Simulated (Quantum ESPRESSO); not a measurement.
The system is BP, space group F-43m.

```
B P
1.0
    -2.24355    0.00000    2.24355
     0.00000    2.24355    2.24355
    -2.24355    2.24355    0.00000
B P
1 1
Direct
  0.00000 0.00000 0.00000
  0.25000 0.25000 0.25000
```

Method: DFT LDA, scalar-relativistic, plane waves, PseudoDojo norm-conserving pseudopotentials (Quantum ESPRESSO 7.5). Settings: cutoff 76 Ry, 12×12×12 k-mesh, fixed occupations, acoustic sum rule “simple”.

Unit eigenvectors of the mass-weighted matrix after the sum rule; no LO-TO term.

Question: Give the vibrational modes at Γ at this level of theory.

2 atoms give 6 modes, of which three are translations at zero and 3 are optical. In the optical mode the centre of mass rests, so B takes the share M(P)/(M(B) + M(P)) = 74 % of the kinetic energy. The highest mode in this list at Γ lies at 821.2 cm⁻¹.

Modes at Γ, with each element's share of the kinetic energy:

```tsv
mode	frequency (cm⁻¹)	symmetry	B %	P %
1	0.0	acoustic	26	74
2	0.0	acoustic	26	74
3	0.0	acoustic	26	74
4	821.2	T2	74	26
5	821.2	T2	74	26
6	821.2	T2	74	26
```

Displacements in mode 5 (821.2 cm⁻¹), the largest set to 1:
```
B1   0.00  0.00  1.00
P2   0.00  0.00 -0.35
```

Measured cost of this study's runs, whether or not they are used above (LDA, BP, 2 atoms, k-mesh 12×12×12, cutoff 76 Ry), on shared hosts:

| program | run | q-mesh | hardware | wall time |
| --- | --- | --- | --- | --- |
| Quantum ESPRESSO's pw.x | SCF | – | 4 MPI ranks of Arm Neoverse V2 | 5.2 s |
| Quantum ESPRESSO's ph.x | phonons by linear response | 4×4×4 | 4 MPI ranks of Arm Neoverse V2 | 41 min |
| Quantum ESPRESSO's dynmat.x | zone-centre modes, IR and Raman | – | 1 thread of Arm Neoverse V2 | 0.55 s |

Each time is that of one step. Some steps read the files of earlier runs, which need not all be listed here.

[Host names and launcher messages were left out of these logs when they were recorded.]

[Logs are printed without paths, hosts, clocks, repeated set-up lines and the standing remarks that a program may print on its own settings, such as how far it seeks lower states.]

[Hosts, paths, dates, database ids (printed as entryN), source tags and the programs' standing remarks are cut or masked in the printed files.]
